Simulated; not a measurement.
# Mn3Si: which magnetic order is lowest

Aim: find out whether Mn3Si carries moments, and which collinear order costs least.

Method: PBE; plane-wave spin-polarised DFT, collinear, PAW, self-consistent single point; PAW set soft_1.

### 1. Set-up

Symmetry: Fm-3m, No. 225, cubic system. The conventional cell has a = 5.722 Å, b = 5.722 Å, c = 5.722 Å, α = 90.00°, β = 90.00°, γ = 90.00°. Nearest to Mn lie 8 Mn at 2.48 Å and 6 Si at 2.86 Å. Nearest to Mn lie 4 Si at 2.48 Å and 4 Mn at 2.48 Å. Nearest to Si lie 14 Mn at 2.48 to 2.86 Å. Farther neighbours are not listed.

### 2. Order 1, typed as ferro +++

A self-consistent run from these starting moments shows which magnetic state they lead to.

All moments start parallel, the simplest order.

input.yaml reads:

```yaml
crystal:
  lattice:
    - [0.0, 2.861, 2.861]
    - [2.861, 0.0, 2.861]
    - [2.861, 2.861, 0.0]
  atoms:
    - { symbol: Mn, position: [0.5, 0.5, 0.5], spin: 3.5 }
    - { symbol: Mn, position: [0.25, 0.25, 0.25], spin: 3.5 }
    - { symbol: Mn, position: [0.75, 0.75, 0.75], spin: 3.5 }
    - { symbol: Si, position: [0.0, 0.0, 0.0] }
magnetization:
  spin_polarized: true
kpoints:
  mp_grid: { grid: [10, 10, 10] }
hamiltonian:
  xc: pbe
  pseudopotentials: { kind: paw, paw: { folder: soft_1 } }
scf:
  occupations: { method: fermi_dirac, width: 0.05 }
  lower_state_search: "off"
checkpoint:
  write: ground.run
  compress: false
  write_wavefunctions: false
  write_every: 100000
```

Run with:

```sh
$ dft run input.yaml --threads 4 --pin off --max-ram 8192MiB --backend cpu --events-out ev --progress --plain --runs-dir out
```

Numbers of over 12 decimals in the logs are rounded to 6 here.

Log:

```text
Engine: dft, x86_64-unknown-linux-gnu
Pseudopotentials: kind: paw
Pseudopotential: Mn, paw, valence charge 15, recommended cutoff 420 eV (normal), soft_1/Mn.paw
Pseudopotential: Si, paw, valence charge 4, recommended cutoff 420 eV (normal), soft_1/Si.paw
Functional definition: PBE
  parameter kappa = 0.804
  parameter beta = 0.066725
  exchange = pbe_x(kappa = kappa, mu = beta*pi^2/3)
  correlation = pbe_c(beta = beta)
Crystal: 4 atoms, lattice volume = 46.836 Å³
Basis set: ecut = 420 eV, 941 PW (Γ)
Bands: 36, of which v1, the nominal top of the filled ones, is band 25 counted from 1 (24 counted from 0)
Symmetry: 48 space group operations
Space group: Fm-3m (ITA 225), of the structure as read, at distance tolerance 3.6e-5 Å
Magnetic group: BNS 225.116 (UNI 1618), of the structure as read, at distance tolerance 3.6e-5 Å
k-points: 47 of 1000
Non-local potential: Mn, projectors of the file, l = 0: 3, l = 1: 2, l = 2: 3, l = 3: 1
Non-local potential: Si, projectors of the file, l = 0: 2, l = 1: 2, l = 2: 1
PAW form: soft (Blöchl's): semilocal exchange-correlation on the pseudo side does not see the compensation charge
PAW one-centre angular grid: Mn, 590 points (default); XC on 64 Gauss nodes
PAW one-centre angular grid: Si, 110 points (default); XC on 64 Gauss nodes
Initial density: superposition of atomic densities (chi_scale 0.1, normalization cell)
Starting moments: Σ|m| = 10.5 μB on 3 of 4 sites
Initial wavefunctions: pseudopotential atomic-orbital guess
Functional: x = pbe(κ = 0.804, μ = 0.219515), c = pbe(β = 0.066725)
SCF iter   1: F=—  HF=-12331.895678 eV  |F-HF|=—  |Δ(HF+E_count)|=         —  Δρ=7.56e-2 (↑7.06e-2 ↓7.56e-2)  dr2=2.02e0  dr2_m=1.93e0  M=7.498 μB ∫|m|=7.791 μB  β_m=0.30  ethr=3.10e-3  ⟨swp⟩=5.7  Hψ=12586  notcnv=0  defer=3
Mixer restart at iter 1: flushing history
preconditioner: auto → Kerker (q_TF=auto, 2.749 Å⁻¹)  [metal: Δε(μ)=0.015 eV  Ē_g=7.537 eV  σ=0.050 eV  W_gap=0.08  n_scr=14 (ndim 8)  ℏωp=27.1 eV  f_vac=0.000  D(μ)=3.60/eV (n_scr^D=50)]
spin=Collinear: Kerker preconditioning applied to the charge; magnetization (m = ρ↑ − ρ↓) channel mixes plain (no charge-response kernel on spin).
spin-set hold released at iteration 1 (the charge has settled, or the pull on large starting moments outlasts its swing): the magnetisation degrees of freedom join the quasi-Newton model from the next iteration; the mixer history was flushed
SCF iter   2: F=—  HF=-12332.233016 eV  |F-HF|=—  |Δ(HF+E_count)|=   3.37e-1  Δρ=7.38e-2 (↑7.38e-2 ↓6.67e-2)  dr2=2.12e0  dr2_m=1.63e0  M=6.998 μB ∫|m|=7.345 μB  β_m=0.45  ethr=3.10e-3  ⟨swp⟩=2.0  Hψ=4944  notcnv=0  defer=216
SCF iter   3: F=—  HF=-12332.677996 eV  |F-HF|=—  |Δ(HF+E_count)|=   4.45e-1  Δρ=6.44e-2 (↑5.98e-2 ↓6.44e-2)  dr2=4.88e0  dr2_m=6.47e-1  M=6.993 μB ∫|m|=7.268 μB  β_m=0.15  ethr=3.10e-3  ⟨swp⟩=2.3  Hψ=5054  notcnv=0  defer=216
SCF iter   4: F=—  HF=-12332.574133 eV  |F-HF|=—  |Δ(HF+E_count)|=   1.04e-1  Δρ=3.97e-2 (↑3.97e-2 ↓3.86e-2)  dr2=1.08e-1  dr2_m=6.38e-1  M=6.236 μB ∫|m|=6.588 μB  β_m=0.22  ethr=3.10e-3  ⟨swp⟩=2.0  Hψ=4893  notcnv=0  defer=225
SCF iter   5: F=—  HF=-12332.840242 eV  |F-HF|=—  |Δ(HF+E_count)|=   2.66e-1  Δρ=4.02e-2 (↑4.02e-2 ↓4.00e-2)  dr2=3.49e-1  dr2_m=6.13e-1  M=4.840 μB ∫|m|=5.287 μB  β_m=0.36  ethr=2.20e-4  ⟨swp⟩=2.5  Hψ=5648  notcnv=0  defer=225
SCF iter   6: F=—  HF=-12332.871502 eV  |F-HF|=—  |Δ(HF+E_count)|=   3.13e-2  Δρ=4.57e-2 (↑4.57e-2 ↓4.45e-2)  dr2=8.60e-1  dr2_m=6.88e-1  M=4.658 μB ∫|m|=5.125 μB  β_m=0.41  ethr=2.20e-4  ⟨swp⟩=2.0  Hψ=4000  notcnv=0  defer=226
SCF iter   7: F=—  HF=-12332.922851 eV  |F-HF|=—  |Δ(HF+E_count)|=   5.13e-2  Δρ=4.82e-2 (↑4.82e-2 ↓4.82e-2)  dr2=1.06e0  dr2_m=7.70e-1  M=4.364 μB ∫|m|=4.849 μB  β_m=0.12  ethr=2.20e-4  ⟨swp⟩=1.5  Hψ=3877  notcnv=0  defer=226
SCF iter   8: F=—  HF=-12332.815550 eV  |F-HF|=—  |Δ(HF+E_count)|=   1.07e-1  Δρ=4.37e-2 (↑4.37e-2 ↓4.21e-2)  dr2=6.57e-1  dr2_m=6.43e-1  M=4.920 μB ∫|m|=5.398 μB  β_m=0.65  ethr=2.20e-4  ⟨swp⟩=2.0  Hψ=4288  notcnv=0  defer=226
SCF iter   9: F=—  HF=-12332.803037 eV  |F-HF|=—  |Δ(HF+E_count)|=   1.25e-2  Δρ=4.25e-2 (↑4.25e-2 ↓3.99e-2)  dr2=5.27e-1  dr2_m=6.11e-1  M=5.099 μB ∫|m|=5.501 μB  β_m=0.83  ethr=2.20e-4  ⟨swp⟩=2.2  Hψ=4950  notcnv=0  defer=226
[...]
SCF iter  39: F=—  HF=-12333.420780 eV  |F-HF|=—  |Δ(HF+E_count)|=   1.27e-2  Δρ=5.53e-3 (↑5.53e-3 ↓5.29e-3)  dr2=5.69e-5  dr2_m=1.26e-2  M=2.446 μB ∫|m|=2.533 μB  β_m=0.12  ethr=1.03e-6  ⟨swp⟩=2.6  Hψ=6788  notcnv=0  defer=233
SCF iter  40: F=—  HF=-12333.424469 eV  |F-HF|=—  |Δ(HF+E_count)|=   3.69e-3  Δρ=5.80e-3 (↑5.80e-3 ↓5.61e-3)  dr2=5.08e-5  dr2_m=1.39e-2  M=2.371 μB ∫|m|=2.465 μB  β_m=0.10  ethr=1.16e-7  ⟨swp⟩=2.5  Hψ=5628  notcnv=0  defer=233
SCF iter  41: F=—  HF=-12333.430276 eV  |F-HF|=—  |Δ(HF+E_count)|=   5.81e-3  Δρ=6.34e-3 (↑6.34e-3 ↓6.04e-3)  dr2=1.57e-4  dr2_m=1.64e-2  M=2.261 μB ∫|m|=2.372 μB  β_m=0.03  ethr=1.04e-7  ⟨swp⟩=3.0  Hψ=6062  notcnv=0  defer=233
SCF iter  42: F=—  HF=-12333.440927 eV  |F-HF|=—  |Δ(HF+E_count)|=   1.07e-2  Δρ=7.91e-3 (↑7.91e-3 ↓7.37e-3)  dr2=4.41e-4  dr2_m=2.50e-2  M=2.071 μB ∫|m|=2.314 μB  ethr=1.04e-7  ⟨swp⟩=1.0  Hψ=10700  notcnv=0
Mixer restart at iter 42: flushing history
iteration 42: the SCF's residuals had fallen too slowly under its mixing. It goes on by minimising its free energy, and can end on another state than longer mixing would; under `scf.algorithm: density_mixing` no SCF does so, but by `scf.convergence.dm_fallback`
SCF iter  43: F=—  HF=-12333.567421 eV  |F-HF|=—  |Δ(HF+E_count)|=   1.26e-1  Δρ=3.56e-3 (↑2.93e-3 ↓3.56e-3)  dr2=8.36e-3  dr2_m=2.49e-3  M=1.010 μB ∫|m|=4.469 μB  ethr=1.04e-7  ⟨swp⟩=4.9  Hψ=25200  notcnv=0
SCF iter  44: F=—  HF=-12333.568107 eV  |F-HF|=—  |Δ(HF+E_count)|=   6.86e-4  Δρ=7.15e-4 (↑7.15e-4 ↓2.63e-4)  dr2=3.95e-4  dr2_m=2.84e-5  M=1.006 μB ∫|m|=4.561 μB  ethr=1.04e-7  ⟨swp⟩=4.0  Hψ=14351  notcnv=0
SCF iter  45: F=—  HF=-12333.568075 eV  |F-HF|=—  |Δ(HF+E_count)|=   3.20e-5  Δρ=8.57e-5 (↑7.84e-5 ↓8.57e-5)  dr2=1.05e-5  dr2_m=1.40e-6  M=1.006 μB ∫|m|=4.563 μB  ethr=1.04e-7  ⟨swp⟩=3.0  Hψ=11115  notcnv=0
SCF iter  46: F=-12333.568073 eV  HF=-12333.568073 eV  |F-HF|=3.17e-8  |Δ(HF+E_count)|=   1.87e-6  Δρ=7.16e-6 (↑7.16e-6 ↓2.19e-6)  dr2=2.63e-8  dr2_m=4.37e-9  M=1.006 μB ∫|m|=4.565 μB  ethr=2.04e-10  ⟨swp⟩=3.8  Hψ=9674  notcnv=0
SCF iter  47: F=-12333.568073 eV  HF=-12333.568073 eV  |F-HF|=3.20e-8  |Δ(HF+E_count)|=  9.46e-11  Δρ=7.21e-6 (↑7.21e-6 ↓2.20e-6)  dr2=2.66e-8  dr2_m=4.44e-9  M=1.006 μB ∫|m|=4.565 μB  ethr=5.37e-11  ⟨swp⟩=1.0  Hψ=9798  notcnv=0
WARN: the starting moments were not kept: 2 of 3 ended reversed and 1 kept their direction, counting a site from 0.1 of the cell's largest site moment. The largest reversed, site 1 (counted from 0, in the order of the report's site_moments_mub), started with +3.5 μB and closes at -8.3e-1 μB in its sphere. The net magnetisation is 1.0e0 μB in size, at most 0.1 of the 10.5 μB that the starting moments add up to as vect [...]
SCF 1 converged in 47 iterations: F = -12333.568073 eV  dr2 = 2.66e-8
  greatest PAW one-centre occupation: 1.000 electrons in one spin orbital (limit 2), on the Mn atom at site 0 (counted from 0), in its partial waves of l = 0
SCF converged after 47 iterations
Magnetization: 1.0057 μB (25.0029 up, 23.9971 down)
Absolute magnetization: 4.5649 μB (∫|ρ↑−ρ↓|, with the PAW one-centre terms)
Spin contamination: 1.4333 ħ² per cell (⟨S²⟩ above its minimum at these occupations)
Per-site moments (μB) at R_I (Å): [(2.589014, 1.022051), (-0.833939, 1.022051), (-0.833939, 1.022051), (0.041189, 1.022051)]
Free energy (F): -12333.568073 eV
Harris-Foulkes:  -12333.568073 eV  (|F-HF|=3.20e-8)
Internal energy: -12333.547865 eV  (E = F + TS)
E sigma→0 (E₀):  -12333.557969 eV
Entropy (-TS):   -0.020208 eV (-5.052 meV/atom)
Fermi energy:    17.144748 eV
--- Per-component energies (eV) ---
  E_band       = -567.880349
  E_kinetic    = 1005.626892
  E_local      = -6419.949060  (includes V_loc(G=0)·N_el)
  E_nonlocal   = 1389.900304
  E_hartree    = 2488.413609
  E_xc         = -388.697106
  E_vxc        = -473.023512  (∫ρ·V_xc dr)
  E_paw        = -4490.575408  (= ΣΔE_a)
  E_vpaw       = -1047.275236  (= ΣTr[D̂ρ^β])
  E_aug_tail   = 0.000336  (compensation charges beyond the density's cutoff)
  E_ewald      = -5918.267432
  E_smearing   = -0.020208  (= −TS)
  E_closure    = -0.000000  (closes the sum)
  Σ components = -12333.568073   (vs F -12333.568073, Δ=0.00e0)
--- Band table (eV; the first three rows and the last of 94) ---
  k-point 0 ↑: bands = [... 21 lower, 16.9974, 16.9974, 17.9256, 17.9256, 17.9256, 18.4066, 18.4066, 20.5332, ... 7 higher]
  k-point 1 ↑: bands = [... 21 lower, 16.9764, 16.9764, 17.7444, 17.8014, 17.8014, 18.3916, 18.3916, 20.6134, ... 7 higher]
  k-point 2 ↑: bands = [... 21 lower, 16.9160, 16.9160, 17.4209, 17.5206, 17.5206, 18.2890, 18.2890, 20.2583, ... 7 higher]
  k-point 46 ↓: bands = [... 21 lower, 15.7128, 16.1408, 16.4019, 18.0588, 18.2024, 18.2257, 18.2951, 18.4823, ... 7 higher]
```

Run time: 19 s. Hardware: 4 threads of Intel Xeon Platinum 8488C (Sapphire Rapids), shared host; peak memory 0.68 GiB; 66 s of CPU time.

Site moment by atom:

```
atom  site moment (μB)
 Mn1              2.59
 Mn2             -0.83
 Mn3             -0.83
 Si4              0.04
```

The run ends ferrimagnetic, with moments up to 2.59 μB; some typed moments turned over.

### 3. Order 2, typed as antiferro q=(0,1/2,1/2) +−+−+−

Wavevectors q are in fractions of the reciprocal vectors of the first cell as typed.

Opposed moments come next; the k mesh has the same density, so that energies compare.

This order needs a doubled cell of 8 atoms.

input.yaml, the sections that differ from step 2:

```yaml
crystal:
  lattice:
    - [0.0, 2.861, 2.861]
    - [5.722, 0.0, 5.722]
    - [5.722, 2.861, 2.861]
  atoms:
    - { symbol: Mn, position: [0.5, 0.0, 0.5], spin: 3.5 }
    - { symbol: Mn, position: [0.5, 0.5, 0.5], spin: -3.5 }
    - { symbol: Mn, position: [0.25, 0.0, 0.25], spin: 3.5 }
    - { symbol: Mn, position: [0.25, 0.5, 0.25], spin: -3.5 }
    - { symbol: Mn, position: [0.75, 0.0, 0.75], spin: 3.5 }
    - { symbol: Mn, position: [0.75, 0.5, 0.75], spin: -3.5 }
    - { symbol: Si, position: [0.0, 0.0, 0.0] }
    - { symbol: Si, position: [0.0, 0.5, 0.0] }
kpoints:
  mp_grid: { grid: [10, 5, 10] }
# magnetization, hamiltonian, scf, checkpoint: as in step 2
```

Log:

```text
basis.fft_grid_basis auto: the FFT boxes are laid along the combinations [[1, 0, 0], [0, 1, -1], [-1, 0, 1]] of the cell's own vectors, 4.046, 4.046 and 5.722 Å long. The dense box has 30×30×40 points. Along the cell's own vectors, as sized, it would have 30×60×48, 2.40 times as many. basis.fft_grid_basis: typed keeps the cell's own vectors: state it where this run's energies or levels are differenced outside the engine with another run's, or held beside a run that keeps those vectors.
[...]
Crystal: 8 atoms, lattice volume = 93.673 Å³
Basis set: ecut = 420 eV, 1875 PW (Γ), FFT grids on a1, a2−a3, −a1+a3
Bands: 72, of which v1, the nominal top of the filled ones, is band 49 counted from 1 (48 counted from 0)
Symmetry: 8 space group operations
[...]
k-points: 108 of 500
[...]
Starting moments: Σ|m| = 21 μB on 6 of 8 sites
Starting magnetic order: antiferromagnet; a translation exchanges its spin sublattices: spin-degenerate at every k-point
[...]
iter 1 solved again at ethr=1.10e-3 eV; its pass at ethr=3.10e-3 eV (dr2=1.07e0 eV) is discarded
[...]
SCF iter  22: F=-24666.987498 eV  HF=-24666.987498 eV  |F-HF|=7.84e-9  |Δ(HF+E_count)|=   3.68e-9  Δρ=1.46e-6 (↑1.46e-6 ↓1.46e-6)  dr2=7.84e-9  dr2_m=3.09e-11  M=0.000 μB ∫|m|=5.265 μB  ethr=5.96e-11  ⟨swp⟩=1.0  Hψ=14889  notcnv=0
SCF 1 converged in 22 iterations: F = -24666.987498 eV  dr2 = 7.84e-9
[...]
SCF converged after 22 iterations
an eigenvalue changed by more than its tolerance at an iteration that met the thresholds in force, so the SCF went on 1 time: the last check found none over its tolerance
Magnetization: 0.0000 μB (49.0000 up, 49.0000 down)
Absolute magnetization: 5.4761 μB (∫|ρ↑−ρ↓|, with the PAW one-centre terms)
[...]
Per-site moments (μB) at R_I (Å): [(2.218024, 1.022051), (-2.218024, 1.022051), (-7.770992177656042e-6, 1.022051), (7.77099217749532e-6, 1.022051), (-7.770992179103911e-6, 1.022051), (7.770992179032284e-6, 1.022051), (-0.00130138, 1.022051), (0.00130138, 1.022051)]
Free energy (F): -24666.987498 eV
[...]
Internal energy: -24666.917319 eV  (E = F + TS)
E sigma→0 (E₀):  -24666.952409 eV
Entropy (-TS):   -0.070179 eV (-8.772 meV/atom)
Fermi energy:    16.925129 eV
[...]
```

Run time: 30 s. Hardware: 4 threads; peak memory 1.1 GiB.

Site moment by atom:

```
atom  site moment (μB)
 Mn1              2.22
 Mn2             -2.22
 Mn3              0.00
 Mn4              0.00
 Mn5              0.00
 Mn6              0.00
 Si7              0.00
 Si8              0.00
```

The run ends antiferromagnetic, with moments up to 2.22 μB; some typed moments fell under 0.15 μB, 18.6 meV an atom above the first run in free energy.

### 4. Start 3: antiferro q=(0,1/2,1/2) +−+−−+

A self-consistent run from these starting moments shows which magnetic state they lead to.

The cell is doubled to 8 atoms to hold this order.

Changes to input.yaml since step 3:

```diff
@@ -10,4 +10,4 @@
     - { symbol: Mn, position: [0.25, 0.5, 0.25], spin: -3.5 }
-    - { symbol: Mn, position: [0.75, 0.0, 0.75], spin: 3.5 }
-    - { symbol: Mn, position: [0.75, 0.5, 0.75], spin: -3.5 }
+    - { symbol: Mn, position: [0.75, 0.0, 0.75], spin: -3.5 }
+    - { symbol: Mn, position: [0.75, 0.5, 0.75], spin: 3.5 }
     - { symbol: Si, position: [0.0, 0.0, 0.0] }
```

Log:

```text
[...]
Crystal: 8 atoms, lattice volume = 93.673 Å³
Basis set: ecut = 420 eV, 1875 PW (Γ), FFT grids on a1, a2−a3, −a1+a3
Bands: 72, of which v1, the nominal top of the filled ones, is band 49 counted from 1 (48 counted from 0)
Symmetry: 8 space group operations
[...]
k-points: 63 of 500 (time reversal used)
[...]
Per-site moments (μB) at R_I (Å): [(2.218052, 1.022051), (-2.218052, 1.022051), (0.000114132, 1.022051), (-0.000114132, 1.022051), (-0.000114132, 1.022051), (0.000114132, 1.022051), (-0.00130039, 1.022051), (0.00130039, 1.022051)]
Free energy (F): -24666.987498 eV
[...]
Internal energy: -24666.917319 eV  (E = F + TS)
E sigma→0 (E₀):  -24666.952409 eV
Entropy (-TS):   -0.070179 eV (-8.772 meV/atom)
Fermi energy:    16.925127 eV
[...]
[key lines of the parts left out:]
SCF converged after 22 iterations
Magnetization: 0.0000 μB (49.0000 up, 49.0000 down)
```

Run time: 25 s. Hardware: 4 threads; peak memory 0.79 GiB; 96 s of CPU time.

Site moment by atom:

```
atom  site moment (μB)
 Mn1              2.22
 Mn2             -2.22
 Mn3              0.00
 Mn4              0.00
 Mn5              0.00
 Mn6              0.00
 Si7              0.00
 Si8              0.00
```

The run ends antiferromagnetic, with moments up to 2.22 μB; some typed moments fell under 0.15 μB, 18.6 meV an atom above the first run in free energy.

### 5. Order 4, typed as antiferro q=(0,0,1/2) +−+−−+

This order needs a doubled cell of 8 atoms.

This run holds the same structure in another cell (b 8.092 → 4.046 Å, c 7.008 → 8.092 Å, α 30.0 → 60.0°, β 54.7 → 60.0°).

input.yaml, the sections that differ from step 4:

```yaml
crystal:
  lattice:
    - [0.0, 2.861, 2.861]
    - [2.861, 0.0, 2.861]
    - [5.722, 5.722, 0.0]
  atoms:
    - { symbol: Mn, position: [0.5, 0.5, 0.25], spin: 3.5 }
    - { symbol: Mn, position: [0.5, 0.5, 0.75], spin: -3.5 }
    - { symbol: Mn, position: [0.25, 0.25, 0.125], spin: 3.5 }
    - { symbol: Mn, position: [0.25, 0.25, 0.625], spin: -3.5 }
    - { symbol: Mn, position: [0.75, 0.75, 0.375], spin: -3.5 }
    - { symbol: Mn, position: [0.75, 0.75, 0.875], spin: 3.5 }
    - { symbol: Si, position: [0.0, 0.0, 0.0] }
    - { symbol: Si, position: [0.0, 0.0, 0.5] }
kpoints:
  mp_grid: { grid: [10, 10, 5] }
# magnetization, hamiltonian, scf, checkpoint: as in step 4
```

Log:

```text
[...]
Crystal: 8 atoms, lattice volume = 93.673 Å³
Basis set: ecut = 420 eV, 1853 PW (Γ)
Bands: 72, of which v1, the nominal top of the filled ones, is band 49 counted from 1 (48 counted from 0)
Symmetry: 6 space group operations
[...]
k-points: 58 of 500 (time reversal used)
[...]
Starting moments: Σ|m| = 21 μB on 6 of 8 sites
[...]
Per-site moments (μB) at R_I (Å): [(2.310355, 1.022051), (-2.310355, 1.022051), (-0.562201, 1.022051), (0.562201, 1.022051), (-0.562292, 1.022051), (0.562292, 1.022051), (1.2168149919991978e-6, 1.022051), (-1.2168149919999114e-6, 1.022051)]
Free energy (F): -24667.054421 eV
[...]
Internal energy: -24666.990382 eV  (E = F + TS)
E sigma→0 (E₀):  -24667.022402 eV
Entropy (-TS):   -0.064040 eV (-8.005 meV/atom)
Fermi energy:    17.008877 eV
[...]
[key lines of the parts left out:]
SCF converged after 26 iterations
Magnetization: 0.0000 μB (49.0000 up, 49.0000 down)
```

Elapsed: 25 s, on 4 threads; peak memory 0.77 GiB.

The run ends antiferromagnetic, with moments up to 2.31 μB; some typed moments turned over, 10.2 meV an atom above the first run in free energy.

(Continued in part 2 of 2.)

[Logs and program files are shortened in this print: banners, set-up blocks, solver, clock and traceback lines can be left out without a mark of their own.]

[Logs are printed without paths, hosts, clocks, repeated set-up lines and the standing remarks that a program may print on its own settings, such as how far it seeks lower states.]

[Hosts, paths, dates, database ids (printed as entryN), source tags and the programs' standing remarks are cut or masked in the printed files.]

[Where a cell is said to come from a database of computed structures, the database is the Materials Project.]
